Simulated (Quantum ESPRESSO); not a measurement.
# CoRh2O4: spin-resolved density of states, part 2 of 2

Where do the states of the two spins of CoRh2O4 lie?

Quantum ESPRESSO 7.5; PBE with U = 3.5 eV on Co d and U = 2 eV on Rh d (ortho-atomic projectors); plane waves with GBRV 1.5 PBE potentials, no spin-orbit coupling.

So far, absolute magnetization (μB): step 2 (ground-state run) 5.78.

### Step 3. Post-processing

Level of this step: PBE with U = 3.5 eV on Co d and U = 2 eV on Rh d (ortho-atomic projectors); plane waves with GBRV 1.5 PBE potentials, no spin-orbit coupling, projections on orthogonalised atomic orbitals (Quantum ESPRESSO).

Input file projwfc.in:

```
&PROJWFC
  prefix = 'pwscf'
  outdir = './tmp'
  filpdos = 'pdos'
  ngauss = 0
  degauss = 0.01
  DeltaE = 0.05
  Emin = 3.8
  Emax = 17.8
/
```

Launch:

```
$ OMP_NUM_THREADS=1 mpirun -n 4 projwfc.x -nk 4 -in projwfc.in > projwfc.out
```

The program printed:

```text
[banner, memory and clock lines left out]
Program PROJWFC v.7.5 starts

     [... lines left out ...]
     IMPORTANT: XC functional enforced from input :
     Exchange-correlation= PBE
                           (   1   4   3   4   0   0   0)
     Any further DFT definition will be discarded
     Please, verify this is what you really want

     G-vector sticks info

     Check: negative core charge=   -0.000013

     negative rho (up, down):  1.166E-01 1.166E-01

     Gaussian broadening (read from input): ngauss,degauss=   0    0.010000

     Calling projwave ....

  Problem Sizes
  natomwfc =          106
  nbnd     =           96
  nkstot   =           32
  npwx     =         4477
  nkb      =          232

     Atomic states used for projection
     (read from pseudopotential files):

     state #   1: atom   1 (Co1), wfc  1 (l=0 m= 1)
     state #   2: atom   1 (Co1), wfc  2 (l=1 m= 1)
     state #   3: atom   1 (Co1), wfc  2 (l=1 m= 2)
     state #   4: atom   1 (Co1), wfc  2 (l=1 m= 3)
     state #   5: atom   1 (Co1), wfc  3 (l=2 m= 1)
     state #   6: atom   1 (Co1), wfc  3 (l=2 m= 2)
     state #   7: atom   1 (Co1), wfc  3 (l=2 m= 3)
     state #   8: atom   1 (Co1), wfc  3 (l=2 m= 4)
     state #   9: atom   1 (Co1), wfc  3 (l=2 m= 5)
     state #  10: atom   1 (Co1), wfc  4 (l=0 m= 1)
     state #  11: atom   1 (Co1), wfc  5 (l=1 m= 1)
     state #  12: atom   1 (Co1), wfc  5 (l=1 m= 2)
     state #  13: atom   1 (Co1), wfc  5 (l=1 m= 3)
     state #  14: atom   2 (Co2), wfc  1 (l=0 m= 1)
     state #  15: atom   2 (Co2), wfc  2 (l=1 m= 1)
     state #  16: atom   2 (Co2), wfc  2 (l=1 m= 2)
     state #  17: atom   2 (Co2), wfc  2 (l=1 m= 3)
     state #  18: atom   2 (Co2), wfc  3 (l=2 m= 1)
     state #  19: atom   2 (Co2), wfc  3 (l=2 m= 2)
     state #  20: atom   2 (Co2), wfc  3 (l=2 m= 3)
     state #  21: atom   2 (Co2), wfc  3 (l=2 m= 4)
     state #  22: atom   2 (Co2), wfc  3 (l=2 m= 5)
     state #  23: atom   2 (Co2), wfc  4 (l=0 m= 1)
     state #  24: atom   2 (Co2), wfc  5 (l=1 m= 1)
     state #  25: atom   2 (Co2), wfc  5 (l=1 m= 2)
     state #  26: atom   2 (Co2), wfc  5 (l=1 m= 3)
     state #  27: atom   3 (Rh ), wfc  1 (l=1 m= 1)
     state #  28: atom   3 (Rh ), wfc  1 (l=1 m= 2)
     state #  29: atom   3 (Rh ), wfc  1 (l=1 m= 3)
     state #  30: atom   3 (Rh ), wfc  2 (l=2 m= 1)
     state #  31: atom   3 (Rh ), wfc  2 (l=2 m= 2)
     state #  32: atom   3 (Rh ), wfc  2 (l=2 m= 3)
     state #  33: atom   3 (Rh ), wfc  2 (l=2 m= 4)
     state #  34: atom   3 (Rh ), wfc  2 (l=2 m= 5)
     state #  35: atom   3 (Rh ), wfc  3 (l=0 m= 1)
     state #  36: atom   3 (Rh ), wfc  4 (l=1 m= 1)
     state #  37: atom   3 (Rh ), wfc  4 (l=1 m= 2)
     state #  38: atom   3 (Rh ), wfc  4 (l=1 m= 3)
     state #  39: atom   4 (Rh ), wfc  1 (l=1 m= 1)
     state #  40: atom   4 (Rh ), wfc  1 (l=1 m= 2)
     state #  41: atom   4 (Rh ), wfc  1 (l=1 m= 3)
     state #  42: atom   4 (Rh ), wfc  2 (l=2 m= 1)
     state #  43: atom   4 (Rh ), wfc  2 (l=2 m= 2)
     state #  44: atom   4 (Rh ), wfc  2 (l=2 m= 3)
     state #  45: atom   4 (Rh ), wfc  2 (l=2 m= 4)
     state #  46: atom   4 (Rh ), wfc  2 (l=2 m= 5)
     state #  47: atom   4 (Rh ), wfc  3 (l=0 m= 1)
     state #  48: atom   4 (Rh ), wfc  4 (l=1 m= 1)
     state #  49: atom   4 (Rh ), wfc  4 (l=1 m= 2)
     state #  50: atom   4 (Rh ), wfc  4 (l=1 m= 3)
[...]
state #  59: atom   5 (Rh ), wfc  3 (l=0 m= 1)
     state #  60: atom   5 (Rh ), wfc  4 (l=1 m= 1)
     state #  61: atom   5 (Rh ), wfc  4 (l=1 m= 2)
     state #  62: atom   5 (Rh ), wfc  4 (l=1 m= 3)
     state #  63: atom   6 (Rh ), wfc  1 (l=1 m= 1)
     state #  64: atom   6 (Rh ), wfc  1 (l=1 m= 2)
     state #  65: atom   6 (Rh ), wfc  1 (l=1 m= 3)
     state #  66: atom   6 (Rh ), wfc  2 (l=2 m= 1)
     state #  67: atom   6 (Rh ), wfc  2 (l=2 m= 2)
     state #  68: atom   6 (Rh ), wfc  2 (l=2 m= 3)
     state #  69: atom   6 (Rh ), wfc  2 (l=2 m= 4)
     state #  70: atom   6 (Rh ), wfc  2 (l=2 m= 5)
     state #  71: atom   6 (Rh ), wfc  3 (l=0 m= 1)
     state #  72: atom   6 (Rh ), wfc  4 (l=1 m= 1)
     state #  73: atom   6 (Rh ), wfc  4 (l=1 m= 2)
     state #  74: atom   6 (Rh ), wfc  4 (l=1 m= 3)
     state #  75: atom   7 (O  ), wfc  1 (l=0 m= 1)
     state #  76: atom   7 (O  ), wfc  2 (l=1 m= 1)
     state #  77: atom   7 (O  ), wfc  2 (l=1 m= 2)
     state #  78: atom   7 (O  ), wfc  2 (l=1 m= 3)
     state #  79: atom   8 (O  ), wfc  1 (l=0 m= 1)
     state #  80: atom   8 (O  ), wfc  2 (l=1 m= 1)
     state #  81: atom   8 (O  ), wfc  2 (l=1 m= 2)
     state #  82: atom   8 (O  ), wfc  2 (l=1 m= 3)
     state #  83: atom   9 (O  ), wfc  1 (l=0 m= 1)
     state #  84: atom   9 (O  ), wfc  2 (l=1 m= 1)
     state #  85: atom   9 (O  ), wfc  2 (l=1 m= 2)
     state #  86: atom   9 (O  ), wfc  2 (l=1 m= 3)
     state #  87: atom  10 (O  ), wfc  1 (l=0 m= 1)
     state #  88: atom  10 (O  ), wfc  2 (l=1 m= 1)
     state #  89: atom  10 (O  ), wfc  2 (l=1 m= 2)
     state #  90: atom  10 (O  ), wfc  2 (l=1 m= 3)
     state #  91: atom  11 (O  ), wfc  1 (l=0 m= 1)
     state #  92: atom  11 (O  ), wfc  2 (l=1 m= 1)
     state #  93: atom  11 (O  ), wfc  2 (l=1 m= 2)
     state #  94: atom  11 (O  ), wfc  2 (l=1 m= 3)
     state #  95: atom  12 (O  ), wfc  1 (l=0 m= 1)
     state #  96: atom  12 (O  ), wfc  2 (l=1 m= 1)
     state #  97: atom  12 (O  ), wfc  2 (l=1 m= 2)
     state #  98: atom  12 (O  ), wfc  2 (l=1 m= 3)
     state #  99: atom  13 (O  ), wfc  1 (l=0 m= 1)
     state # 100: atom  13 (O  ), wfc  2 (l=1 m= 1)
     state # 101: atom  13 (O  ), wfc  2 (l=1 m= 2)
     state # 102: atom  13 (O  ), wfc  2 (l=1 m= 3)
     state # 103: atom  14 (O  ), wfc  1 (l=0 m= 1)
     state # 104: atom  14 (O  ), wfc  2 (l=1 m= 1)
     state # 105: atom  14 (O  ), wfc  2 (l=1 m= 2)
     state # 106: atom  14 (O  ), wfc  2 (l=1 m= 3)

 [... projections of the bands left out ...]

Lowdin Charges:

     Atom #   1: total charge =  16.4441, s =  2.3724, p =  6.8212, d =  7.2506,
                 spin up      =   9.5848, s =  1.1959,
                 spin up      =   9.5848, p =  3.4510, pz=  1.1503, px=  1.1503, py=  1.1503,
                 spin up      =   9.5848, d =  4.9379, dz2=  0.9926, dxz=  0.9842, dyz=  0.9842, dx2-y2=  0.9926, dxy=  0.9842,
                 spin down    =   6.8593, s =  1.1765,
                 spin down    =   6.8593, p =  3.3702, pz=  1.1234, px=  1.1234, py=  1.1234,
                 spin down    =   6.8593, d =  2.3126, dz2=  0.9804, dxz=  0.1173, dyz=  0.1173, dx2-y2=  0.9804, dxy=  0.1173,
                 polarization =   2.7255, s =  0.0194, p =  0.0808, d =  2.6253,
     Atom #   2: total charge =  16.4441, s =  2.3724, p =  6.8212, d =  7.2506,
                 spin up      =   6.8593, s =  1.1765,
                 spin up      =   6.8593, p =  3.3702, pz=  1.1234, px=  1.1234, py=  1.1234,
                 spin up      =   6.8593, d =  2.3126, dz2=  0.9804, dxz=  0.1173, dyz=  0.1173, dx2-y2=  0.9804, dxy=  0.1173,
                 spin down    =   9.5848, s =  1.1959,
                 spin down    =   9.5848, p =  3.4510, pz=  1.1503, px=  1.1503, py=  1.1503,
                 spin down    =   9.5848, d =  4.9379, dz2=  0.9926, dxz=  0.9842, dyz=  0.9842, dx2-y2=  0.9926, dxy=  0.9842,
                 polarization =  -2.7255, s = -0.0194, p = -0.0808, d = -2.6253,
     Atom #   3: total charge =  14.6701, s =  0.3160, p =  6.8189, d =  7.5352,
                 spin up      =   7.3351, s =  0.1580,
                 spin up      =   7.3351, p =  3.4095, pz=  1.1365, px=  1.1365, py=  1.1365,
                 spin up      =   7.3351, d =  3.7676, dz2=  0.4037, dxz=  0.9867, dyz=  0.9867, dx2-y2=  0.4037, dxy=  0.9867,
                 spin down    =   7.3350, s =  0.1580,
                 spin down    =   7.3350, p =  3.4094, pz=  1.1365, px=  1.1365, py=  1.1365,
                 spin down    =   7.3350, d =  3.7676, dz2=  0.4037, dxz=  0.9867, dyz=  0.9867, dx2-y2=  0.4037, dxy=  0.9867,
                 polarization =   0.0000, s =  0.0000, p =  0.0000, d =  0.0000,
     Atom #   4: total charge =  14.6701, s =  0.3160, p =  6.8189, d =  7.5352,
                 spin up      =   7.3351, s =  0.1580,
                 spin up      =   7.3351, p =  3.4095, pz=  1.1365, px=  1.1365, py=  1.1365,
                 spin up      =   7.3351, d =  3.7676, dz2=  0.4037, dxz=  0.9867, dyz=  0.9867, dx2-y2=  0.4037, dxy=  0.9867,
                 spin down    =   7.3350, s =  0.1580,
                 spin down    =   7.3350, p =  3.4094, pz=  1.1365, px=  1.1365, py=  1.1365,
                 spin down    =   7.3350, d =  3.7676, dz2=  0.4037, dxz=  0.9867, dyz=  0.9867, dx2-y2=  0.4037, dxy=  0.9867,
                 polarization =   0.0000, s =  0.0000, p =  0.0000, d =  0.0000,
     Atom #   5: total charge =  14.6701, s =  0.3160, p =  6.8189, d =  7.5352,
                 spin up      =   7.3351, s =  0.1580,
                 spin up      =   7.3351, p =  3.4095, pz=  1.1365, px=  1.1365, py=  1.1365,
                 spin up      =   7.3351, d =  3.7676, dz2=  0.4037, dxz=  0.9867, dyz=  0.9867, dx2-y2=  0.4037, dxy=  0.9867,
                 spin down    =   7.3350, s =  0.1580,
                 spin down    =   7.3350, p =  3.4094, pz=  1.1365, px=  1.1365, py=  1.1365,
                 spin down    =   7.3350, d =  3.7676, dz2=  0.4037, dxz=  0.9867, dyz=  0.9867, dx2-y2=  0.4037, dxy=  0.9867,
                 polarization =   0.0000, s =  0.0000, p =  0.0000, d =  0.0000,
     Atom #   6: total charge =  14.6701, s =  0.3160, p =  6.8189, d =  7.5352,
                 spin up      =   7.3351, s =  0.1580,
                 spin up      =   7.3351, p =  3.4095, pz=  1.1365, px=  1.1365, py=  1.1365,
                 spin up      =   7.3351, d =  3.7676, dz2=  0.4037, dxz=  0.9867, dyz=  0.9867, dx2-y2=  0.4037, dxy=  0.9867,
                 spin down    =   7.3350, s =  0.1580,
                 spin down    =   7.3350, p =  3.4094, pz=  1.1365, px=  1.1365, py=  1.1365,
                 spin down    =   7.3350, d =  3.7676, dz2=  0.4037, dxz=  0.9867, dyz=  0.9867, dx2-y2=  0.4037, dxy=  0.9867,
                 polarization =   0.0000, s =  0.0000, p =  0.0000, d =  0.0000,
     Atom #   7: total charge =   6.2829, s =  1.5847, p =  4.6982, d =  0.0000,
                 spin up      =   3.1245, s =  0.7894,
                 spin up      =   3.1245, p =  2.3351, pz=  0.7784, px=  0.7784, py=  0.7784,
                 spin up      =   3.1245, d =  0.0000, dz2=  0.0000, dxz=  0.0000, dyz=  0.0000, dx2-y2=  0.0000, dxy=  0.0000,
                 spin down    =   3.1584, s =  0.7953,
                 spin down    =   3.1584, p =  2.3631, pz=  0.7877, px=  0.7877, py=  0.7877,
                 spin down    =   3.1584, d =  0.0000, dz2=  0.0000, d
```

Elapsed: 4.5 s, on 4 MPI ranks of Intel Xeon 6975P-C (Granite Rapids), shared host; peak memory 0.5 GiB.

The density of states has structure finer than the step of the table below, so its rows give means over 0.5 eV, whole bins alone (the curve runs from -9.00 to 5.05 eV). Peaks (eV: height): up -5.75: 10.7, -1.35: 11.1, -0.90: 8.95, 2.50: 10.6; down -5.75: 10.7, -1.35: 11.1, -0.90: 8.95, 2.50: 10.6; Co1 d up -6.75: 1.36, -6.00: 0.944, -4.20: 1.67, -3.50: 1.73; Co1 d down -2.10: 1.97, -1.60: 1.04, 1.70: 2.49, 2.90: 2.84; Co2 d up -2.10: 1.98, -1.60: 1.04, 1.70: 2.49, 2.90: 2.84.

Gaussian broadening of 0.136 eV on the SCF mesh. Table of density of states by energy, zero at the Fermi level; means over each step; 7 of 10 lines; values in states/eV/cell:

```tsv
energy (eV)	up	down	Co1 d up	Co1 d down	Co2 d up	Co2 d down	Rh3 d up
-8.5	0.326	0.326	0.00639	5.5e-4	5.5e-4	0.00639	0.0275
-8.0	1.14	1.14	0.0865	0.00412	0.00412	0.0865	0.0848
-7.5	2.07	2.07	0.156	0.00605	0.00605	0.156	0.135
-7.0	7.21	7.21	0.906	0.0594	0.0594	0.906	0.436
-6.5	7.71	7.71	1.07	0.101	0.101	1.07	0.452
-6.0	7.50	7.50	0.795	0.119	0.119	0.795	0.515
-5.5	5.65	5.64	0.498	0.0876	0.0876	0.498	0.363
-5.0	6.37	6.37	0.597	0.179	0.179	0.597	0.297
-4.5	5.16	5.16	1.11	0.158	0.158	1.11	0.188
-4.0	4.80	4.80	1.51	0.0739	0.0739	1.51	0.219
-3.5	6.18	6.18	1.49	0.0908	0.0908	1.49	0.259
-3.0	3.95	3.95	0.975	0.180	0.180	0.975	0.254
-2.5	3.65	3.66	0.119	1.04	1.04	0.119	0.438
-2.0	5.21	5.20	0.0799	1.22	1.22	0.0799	0.691
-1.5	9.54	9.53	0.244	0.872	0.872	0.244	1.49
-1.0	8.11	8.11	0.127	0.343	0.343	0.127	1.32
-0.5	1.43	1.43	0.0363	0.0481	0.0481	0.0363	0.201
0.0	0	0	0	0	0	0	0
0.5	0.00666	0.00666	0	9.4e-4	9.4e-4	0	8.2e-4
1.0	0.542	0.542	8.5e-4	0.110	0.110	8.5e-4	0.0602
1.5	4.16	4.16	0.0155	1.34	1.34	0.0155	0.407
2.0	4.80	4.80	0.0208	1.00	1.00	0.0208	0.556
2.5	8.61	8.61	0.0238	1.22	1.22	0.0238	1.02
3.0	3.97	3.97	0.00703	1.45	1.45	0.00704	0.288
3.5	0.125	0.125	4.4e-5	0.00126	0.00126	4.4e-5	0.00185
4.0	0.319	0.319	6.0e-5	0.00122	0.00122	6.0e-5	0.00352
4.5	0.231	0.231	7.2e-5	0.00131	0.00131	7.2e-5	0.00237
```

### Step 4. Results

| Property | Result |
| --- | --- |
| state | antiferromagnetic |
| largest moment in a sphere | 2.44 μB |

In words: Distinct peaks of the density of states (up) stand at -6.50, -5.75, -1.35, -0.90 and 2.50 eV; the one at -1.35 eV is strongest. These are Kohn–Sham states without spin–orbit coupling, on the mesh of the self-consistent run. The moments are opposed on like sites, so the totals of the two spins are equal and the projections on single atoms show the splitting.

[Logs and program files are shortened in this print: banners, set-up blocks, solver, clock and traceback lines can be left out without a mark of their own.]

[Logs are printed without paths, hosts, clocks, repeated set-up lines and the standing remarks that a program may print on its own settings, such as how far it seeks lower states.]

[Hosts, paths, dates, database ids (printed as entryN), source tags and the programs' standing remarks are cut or masked in the printed files.]

[Where a cell is said to come from a database of computed structures, the database is the Materials Project.]
